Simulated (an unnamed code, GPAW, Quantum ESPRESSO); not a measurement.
# Bands by layer and vacuum level of monolayer H-WS2, part 3 of 7

How far below the vacuum do the levels of monolayer H-WS2 lie, and where along the normal do they sit? Spin–orbit coupling is left out of the bands unless a step names it.

From the literature, measured:
- Band energy, lower spin-split valence band at K against Fermi level: -1.71 eV (spin-resolved ARPES; single-orientation single layer on Au(111), about 45% coverage; 300 K; Energy relative to Fermi level, set by the Au(111) substrate contact; not intrinsic to the freestanding layer). “Spin structure of K valleys in single-layer WS2 on Au(111)”, 2018, arxiv:1807.11235.
- Band energy, valence band at Gamma relative to valence band maximum at K: -0.2 eV (nano-ARPES; single layer reference; read from nano-ARPES map; literature references cited alongside). “Unidirectional Rashba Spin Splitting in Single Layer WS2(1-x)Se2x alloy”, 2022, arxiv:2212.03248.
- Band energy, valence band maximum at K, energy below the Fermi level: 1.48 eV (nano-ARPES; as-grown CVD monolayer on epitaxial graphene/SiC; 6 K; Relative to the Fermi level, which is set by native gating from the graphene/SiC substrate). Quoted in “Graphene-driven correlated electronic states in one dimensional defects within WS2”, 2023, arxiv:2301.02721.

unnamed code, Quantum ESPRESSO 7.5 and GPAW 26.7.0; DFT, LDA, plane-wave PAW, default files, scalar-relativistic (the session's first sound run).

So far, gap on the k-mesh (eV): step 2 (the crystal that the slab is cut from) 1.27; step 3 (relaxing the atoms) 1.99.

### Step 4. Bands by layer (continued)

The DOS has structure finer than the step of the table below, so its rows give means over 1 eV, whole bins alone (the curve runs from -16.8 to 6.21 eV). Peaks (eV: height): total -12.6: 4.42, -4.4: 4.96, -3.6: 4.34, 3.0: 4.94; S 3p -4.4: 2.80, -3.6: 2.87, -2.0: 2.96, -1.3: 1.98; W 5d -4.4: 1.43, -0.9: 1.53, 3.0: 2.94, 3.4: 2.40; S 3s -12.6: 3.44, -4.5: 0.436; W 6s -14.6: 0.217, -14.2: 0.233, -13.6: 0.202, 5.6: 0.368.

* holds the states left over by the projection beside any projected weight of its own. Table of DOS by E, zero at the valence-band maximum; means over each step; values in states/eV/cell:

| E (eV) | total | S 3p | W 5d | S 3s | W 6s | W 6p* |
| --- | --- | --- | --- | --- | --- | --- |
| -16 | 0 | 0 | 0 | 0 | 0 | 0 |
| -15 | 0.231 | 0.00857 | 0.00130 | 0.131 | 0.0898 | 8.1e-4 |
| -14 | 0.515 | 0.0315 | 0.0144 | 0.327 | 0.136 | 0.00512 |
| -13 | 2.22 | 0.0838 | 0.258 | 1.75 | 0.0907 | 0.0251 |
| -12 | 1.04 | 0.0193 | 0.199 | 0.806 | 0.00665 | 0.00650 |
| -11 | 0 | 0 | 0 | 0 | 0 | 0 |
| -10 | 0 | 0 | 0 | 0 | 0 | 0 |
| -9 | 0 | 0 | 0 | 0 | 0 | 0 |
| -8 | 0 | 0 | 0 | 0 | 0 | 0 |
| -7 | 0.304 | 0.186 | 0.0654 | 0.0185 | 0.0289 | 0.00563 |
| -6 | 2.14 | 1.24 | 0.683 | 0.0725 | 0.107 | 0.0390 |
| -5 | 1.50 | 0.931 | 0.392 | 0.101 | 0.0418 | 0.0315 |
| -4 | 2.68 | 1.63 | 0.777 | 0.155 | 0.0594 | 0.0550 |
| -3 | 1.93 | 1.15 | 0.702 | 0.0240 | 0.00855 | 0.0423 |
| -2 | 2.72 | 1.93 | 0.633 | 0.0869 | 0.00960 | 0.0590 |
| -1 | 2.23 | 1.14 | 0.970 | 0.0319 | 0.0228 | 0.0625 |
| 0 | 0.507 | 0.151 | 0.331 | 0.00580 | 0.00481 | 0.0139 |
| 1 | 0 | 0 | 0 | 0 | 0 | 0 |
| 2 | 0.994 | 0.376 | 0.528 | 0.0127 | 0.0182 | 0.0592 |
| 3 | 3.49 | 1.11 | 2.07 | 0.0748 | 0.0407 | 0.194 |
| 4 | 2.01 | 0.631 | 1.10 | 0.0740 | 0.0270 | 0.184 |
| 5 | 1.40 | 0.558 | 0.588 | 0.0631 | 0.0371 | 0.159 |

Sums over each group's atoms; a table of it gives point samples, which can step over narrow peaks. DOS of the group against E, zero at the valence-band maximum; values in states/eV:

| E (eV) | layer 2: W 5d | layer 1: S 3p | layer 3: S 3p | layer 1: S 3s | layer 3: S 3s | layer 2: W 6s |
| --- | --- | --- | --- | --- | --- | --- |
| -16 | 0 | 0 | 0 | 0 | 0 | 0 |
| -15 | 6.2e-4 | 0.00383 | 0.00383 | 0.0725 | 0.0725 | 0.109 |
| -14 | 0.00958 | 0.0127 | 0.0127 | 0.131 | 0.131 | 0.120 |
| -13 | 0.194 | 0.0471 | 0.0471 | 0.860 | 0.860 | 0.105 |
| -12 | 0.0334 | 0.00142 | 0.00142 | 0.0683 | 0.0683 | 5.4e-4 |
| -11 | 0 | 0 | 0 | 0 | 0 | 0 |
| -10 | 0 | 0 | 0 | 0 | 0 | 0 |
| -9 | 0 | 0 | 0 | 0 | 0 | 0 |
| -8 | 0 | 0 | 0 | 0 | 0 | 0 |
| -7 | 0.00623 | 0.0118 | 0.0118 | 0.00103 | 0.00103 | 0.00402 |
| -6 | 0.811 | 0.735 | 0.735 | 0.0337 | 0.0337 | 0.150 |
| -5 | 0.250 | 0.309 | 0.309 | 0.0154 | 0.0154 | 4.0e-4 |
| -4 | 0.286 | 0.269 | 0.269 | 0.0263 | 0.0263 | 0.0210 |
| -3 | 0.459 | 0.328 | 0.328 | 0.00781 | 0.00781 | 0.00750 |
| -2 | 0.887 | 1.36 | 1.36 | 0.0630 | 0.0630 | 0.0217 |
| -1 | 1.19 | 0.526 | 0.526 | 0.0201 | 0.0201 | 0.0265 |
| 0 | 0.160 | 0.0286 | 0.0286 | 5.1e-4 | 5.1e-4 | 0.00178 |
| 1 | 0 | 0 | 0 | 0 | 0 | 0 |
| 2 | 0.459 | 0.178 | 0.178 | 0.00585 | 0.00585 | 0.0155 |
| 3 | 2.48 | 0.668 | 0.668 | 0.0505 | 0.0505 | 0.0356 |
| 4 | 0.998 | 0.300 | 0.300 | 0.0460 | 0.0460 | 0.0191 |
| 5 | 0.904 | 0.414 | 0.414 | 0.0546 | 0.0546 | 0.00564 |
| 6 | 0.117 | 0.0446 | 0.0446 | 0.0191 | 0.0191 | 0.159 |

This run's widths, added to any smearing of the DOS itself: Gaussian 0.35 eV, Lorentzian 0.05 eV. Intensity against binding energy, zero at the valence-band maximum; values in % of the maximum within 13 eV:

| binding energy (eV) | 21.2 eV | 40.8 eV | 1486.7 eV | 5414.7 eV |
| --- | --- | --- | --- | --- |
| -1 | 0.449 | 0.433 | 0.272 | 0.242 |
| 0 | 16.0 | 16.3 | 9.43 | 8.98 |
| 1 | 87.8 | 85.2 | 51.9 | 47.0 |
| 2 | 86.7 | 73.8 | 52.1 | 40.8 |
| 3 | 50.1 | 46.6 | 29.4 | 25.3 |
| 4 | 41.9 | 38.1 | 26.3 | 22.3 |
| 5 | 27.6 | 24.3 | 17.1 | 13.9 |
| 6 | 69.4 | 63.7 | 42.5 | 37.2 |
| 7 | 3.19 | 2.79 | 2.12 | 1.83 |
| 8 | 0.280 | 0.276 | 0.210 | 0.186 |
| 9 | 0.146 | 0.170 | 0.149 | 0.136 |
| 10 | 0.0935 | 0.157 | 0.168 | 0.161 |
| 11 | 0.0662 | 0.259 | 0.339 | 0.335 |
| 12 | - | 8.74 | 12.0 | 11.9 |
| 13 | - | 31.7 | 56.0 | 56.5 |
| 14 | - | 4.04 | 9.77 | 10.9 |
| 15 | - | 1.45 | 4.32 | 5.18 |
| 16 | - | 0.0782 | 0.126 | 0.131 |

Maxima picked by a test of local sharpness, so broad peaks and shoulders can be missing; peaks within 0.45 eV of a curve's cut are left out. Valence peaks, by row:

| photon energy (eV) | binding energy (eV) | height (% of the maximum within 13 eV) | main shell | its share (%) |
| --- | --- | --- | --- | --- |
| 21.2 | 5.817 | 79.09 | W 5d | 74.71 |
| 21.2 | 4.467 | 93.73 | W 5d | 71.35 |
| 21.2 | 3.567 | 98.55 | W 5d | 70.25 |
| 21.2 | 2.717 | 62.26 | W 5d | 74.37 |
| 21.2 | 2.067 | 90.28 | W 5d | 63.84 |
| 21.2 | 0.8172 | 100 | W 5d | 87.94 |
| 40.8 | 12.52 | 70.24 | W 5d | 62.61 |
| 40.8 | 5.817 | 73 | W 5d | 86.7 |
| 40.8 | 4.467 | 86.68 | W 5d | 82.63 |
| 40.8 | 3.567 | 88.13 | W 5d | 84.14 |
| 40.8 | 2.717 | 57.06 | W 5d | 86.91 |
| 40.8 | 2.117 | 77.76 | W 5d | 80.17 |
| 40.8 | 0.8172 | 100 | W 5d | 94.18 |
| 1487 | 14.12 | 10.31 | S 3s | 83.47 |
| 1487 | 12.52 | 100 | S 3s | 74.72 |
| 1487 | 5.817 | 47.93 | W 5d | 72.58 |
| 1487 | 4.467 | 62.97 | W 5d | 62.52 |
| 1487 | 3.567 | 58.53 | W 5d | 69.64 |
| 1487 | 2.717 | 36.56 | W 5d | 74.57 |
| 1487 | 2.067 | 54.37 | W 5d | 62.41 |
| 1487 | 0.8172 | 59.38 | W 5d | 87.19 |
| 5415 | 14.17 | 11.61 | S 3s | 74.07 |
| 5415 | 12.52 | 100 | S 3s | 74.65 |
| 5415 | 5.817 | 41.81 | W 5d | 82.84 |
| 5415 | 4.467 | 54.97 | W 5d | 71.3 |
| 5415 | 3.567 | 48.21 | W 5d | 84.17 |
| 5415 | 2.717 | 31.06 | W 5d | 87.37 |
| 5415 | 2.117 | 43.1 | W 5d | 79.15 |
| 5415 | 0.8172 | 55.31 | W 5d | 93.18 |

From the valence-band maximum. Table of planar mean, electrostatic potential by z:

z (Å), planar mean, electrostatic potential (eV) and a bar from the least value:
```
        0        5.9 ##############################
        1        5.9 ##############################
        2        5.9 ##############################
        3        5.9 ##############################
        4        5.9 ##############################
        5        5.9 ##############################
        6        5.4 #############################
        7       -4.0 ##################
        8       -7.5 #############
        9      -18.3 
       10       -7.0 ##############
       11       -6.1 ###############
       12        5.2 #############################
       13        5.9 ##############################
       14        5.9 ##############################
       15        5.9 ##############################
       16        5.9 ##############################
       17        5.9 ##############################
```

The intensity has structure finer than the step of the table below, so its rows give means over 1 eV, whole bins alone (the curve runs from -16.8 to 1.41 eV). Peaks (eV: height): S K-beta -2.0: 99.9; S K-beta, E along x -3.5: 90.3; S K-beta, E along y -3.5: 90.3; S K-beta, E along z -4.3: 101, -1.9: 132; S L2,3 -12.7: 99.5.

Shapes are the site's partial DOS without matrix elements, which overweights lines from ligand s bands. Table of intensity by emission energy less the core level's binding energy, zero at the valence-band maximum; means over each step; values in % of the unpolarised maximum:

| emission energy less the core level's binding energy (eV) | S K-beta | S K-beta, E along x | S K-beta, E along y | S K-beta, E along z | S L2,3 | W L-beta5 |
| --- | --- | --- | --- | --- | --- | --- |
| -16 | 0.503 | 0.465 | 0.465 | 0.578 | 0.381 | 10.8 |
| -15 | 1.12 | 0.958 | 0.958 | 1.46 | 6.41 | 14.3 |
| -14 | 2.44 | 2.28 | 2.28 | 2.75 | 19.3 | 18.9 |
| -13 | 4.12 | 3.94 | 3.94 | 4.49 | 75.5 | 23.1 |
| -12 | 2.56 | 2.25 | 2.25 | 3.16 | 42.3 | 25.1 |
| -11 | 1.34 | 1.30 | 1.30 | 1.40 | 0.961 | 25.3 |
| -10 | 1.59 | 1.62 | 1.62 | 1.52 | 0.187 | 26.9 |
| -9 | 2.44 | 2.55 | 2.55 | 2.21 | 0.103 | 31.8 |
| -8 | 5.12 | 5.59 | 5.59 | 4.19 | 0.0906 | 41.3 |
| -7 | 21.8 | 24.9 | 24.9 | 15.6 | 1.11 | 55.5 |
| -6 | 58.3 | 65.9 | 65.9 | 42.9 | 3.19 | 71.8 |
| -5 | 67.8 | 67.8 | 67.8 | 67.9 | 5.40 | 86.1 |
| -4 | 83.8 | 79.6 | 79.6 | 92.3 | 6.48 | 95.8 |
| -3 | 82.1 | 83.3 | 83.3 | 79.6 | 2.12 | 99.7 |
| -2 | 95.5 | 81.4 | 81.4 | 124 | 3.48 | 97.1 |
| -1 | 65.1 | 55.7 | 55.7 | 83.9 | 1.67 | 87.4 |
| 0 | 21.2 | 18.4 | 18.4 | 26.7 | 0.429 | 70.6 |

Sums over each group's atoms; left-over states aren't shared out by site. Site centres, by row:

| group | element | shell | occupied states | centre of occupied part (eV) | centre up to the window's top (eV) |
| --- | --- | --- | --- | --- | --- |
| layer 1 | S | 3s | 1.756 | -11.66 | -10.52 |
| layer 1 | S | 3p | 4.252 | -3.548 | -1.778 |
| layer 2 | W | 6s | 0.6054 | -9.645 | -4.702 |
| layer 2 | W | 5d | 5.027 | -3.953 | -0.467 |
| layer 3 | S | 3s | 1.756 | -11.66 | -10.52 |
| layer 3 | S | 3p | 4.252 | -3.548 | -1.778 |

Broadened DOS, unweighted empty DOS against E, zero at the valence-band maximum; read off at these points:

| E (eV) | broadened DOS, unweighted empty DOS (states/eV/cell) |
| --- | --- |
| -0.94 | 0 |
| -0.74 | 0 |
| -0.44 | 0 |
| -0.24 | 0 |
| -0.04 | 0 |
| 0.16 | 0 |
| 0.46 | 0 |
| 0.66 | 0 |
| 0.86 | 0 |
| 1.06 | 4.8e-5 |
| 1.36 | 0.00494 |
| 1.56 | 0.0486 |
| 1.76 | 0.264 |
| 2.06 | 1.19 |
| 2.26 | 1.82 |
| 2.46 | 2.26 |
| 2.66 | 2.84 |
| 2.96 | 3.72 |
| 3.06 | 3.78 |
| 3.16 | 3.73 |
| 3.36 | 3.47 |
| 3.66 | 2.88 |
| 3.86 | 2.40 |
| 4.06 | 1.86 |
| 4.26 | 1.44 |
| 4.56 | 1.35 |
| 4.76 | 1.63 |
| 4.86 | 1.73 |
| 4.96 | 1.73 |
| 5.16 | 1.43 |
| 5.46 | 1.22 |
| 5.66 | 1.46 |

Recipe: projected DOS times atomic cross section and asymmetry factor (unpolarised light, 54.7° from the beam), occupied states only, Fermi edge at 77 K, a Lorentzian width of 0.05 eV growing by 0 eV per eV of binding energy, and a resolution of 0.35 eV. Each atom is damped by exp[−depth/(λ cos θ)], θ = 0° from the normal, λ from the universal curve. Curves are cut 10 eV under the photon energy, above any shell that the free atom's threshold puts out of reach, or at the lower edge of the window: 11.2 eV at 21.2 eV, 16.8 eV at 40.8 eV, 16.8 eV at 1486.7 eV and 16.8 eV at 5414.7 eV. A star in tables and legends marks shells that hold the states left over by the projection (1.3 % of the filled ones), a stand-in for orbitals that the files don't project on. Matrix elements of the solid and inelastic losses aren't modelled, nor non-dipole terms, which matter above 3 keV.

How the area divides among the shells (%):

| shell | 21.2 eV | 40.8 eV | 1486.7 eV | 5414.7 eV |
| --- | --- | --- | --- | --- |
| S 3s | 0.0 | 7.2 | 26.4 | 29.2 |
| S 3p | 26.6 | 11.4 | 16.6 | 5.7 |
| W 6s | 0.0 | 0.1 | 1.1 | 3.0 |
| W 5d | 73.2 | 81.2 | 55.7 | 61.4 |

Regions along c: top from 10.2 to 14.6 Å, middle from 8.5 to 9.7 Å.

States with weight above 0.08 nearest the zero at K of the zone, within the window kept, -6.8 to 5.0 eV (levels that the program groups as degenerate share a row):

| E (eV) | weight, total | weight, top | weight, middle |
| --- | --- | --- | --- |
| -6.10 | 1.00 | 0.24 | 0.18 |
| -5.59 | 1.00 | 0.31 | 0.07 |
| -4.69 | 1.00 | 0.28 | 0.20 |
| -3.88 | 1.00 | 0.26 | 0.34 |
| -3.37 | 1.00 | 0.40 | 0.04 |
| -2.44 | 1.00 | 0.30 | 0.17 |
| 0.00 | 1.00 | 0.11 | 0.66 |
| 2.11 | 1.00 | 0.04 | 0.63 |
| 3.24 | 1.00 | 0.27 | 0.31 |
| 4.29 | 1.00 | 0.14 | 0.57 |

States with weight above 0.08 nearest the zero at Γ of the zone, within the window kept, -6.8 to 5.0 eV (levels that the program groups as degenerate share a row):

| E (eV) | weight, total | weight, top | weight, middle |
| --- | --- | --- | --- |
| -6.65 | 1.00 | 0.23 | 0.41 |
| -2.84 | 2.00 | 0.23 | 1.09 |
| -2.30 | 1.00 | 0.32 | 0.08 |
| -1.50 | 2.00 | 0.39 | 0.54 |
| -0.26 | 1.00 | 0.22 | 0.28 |
| 3.12 | 2.00 | 0.51 | 0.50 |
| 3.30 | 2.00 | 0.62 | 0.60 |

States with weight above 0.08 nearest the zero at M of the zone, within the window kept, -6.8 to 5.0 eV (levels that the program groups as degenerate share a row):

| E (eV) | weight, total | weight, top | weight, middle |
| --- | --- | --- | --- |
| -5.42 | 1.00 | 0.34 | 0.09 |
| -4.59 | 1.00 | 0.23 | 0.38 |
| -3.46 | 1.00 | 0.21 | 0.23 |
| -2.23 | 1.00 | 0.33 | 0.14 |
| -1.06 | 1.00 | 0.34 | 0.10 |
| -0.95 | 1.00 | 0.18 | 0.40 |
| 3.20 | 1.00 | 0.03 | 0.83 |
| 3.54 | 1.00 | 0.14 | 0.48 |
| 4.11 | 1.00 | 0.22 | 0.25 |
| 5.00 | 1.00 | 0.26 | 0.32 |

The largest force component on a free atom is 0.103 eV/Å. The relaxation held a dispersion term that this run leaves out, so the two needn't agree; the term doesn't enter the levels.

Run time: 4.4 s on 4 threads of Intel Xeon Platinum 8488C (Sapphire Rapids), shared host (unnamed code, SCF, states at listed k-points, fields at the nuclei and DOS, LDA, WS2, 3 atoms, k-mesh 12×12×1, cutoff 420 eV).

[end of part 3 of 7]

[Logs are printed without paths, hosts, clocks, repeated set-up lines and the standing remarks that a program may print on its own settings, such as how far it seeks lower states.]

[Hosts, paths, dates, database ids (printed as entryN), source tags and the programs' standing remarks are cut or masked in the printed files.]

[Maps of the electrostatic potential energy from the unnamed code leave out the sawtooth potential of an applied field or a dipole correction, so their vacuum need not be flat; work functions include it.]
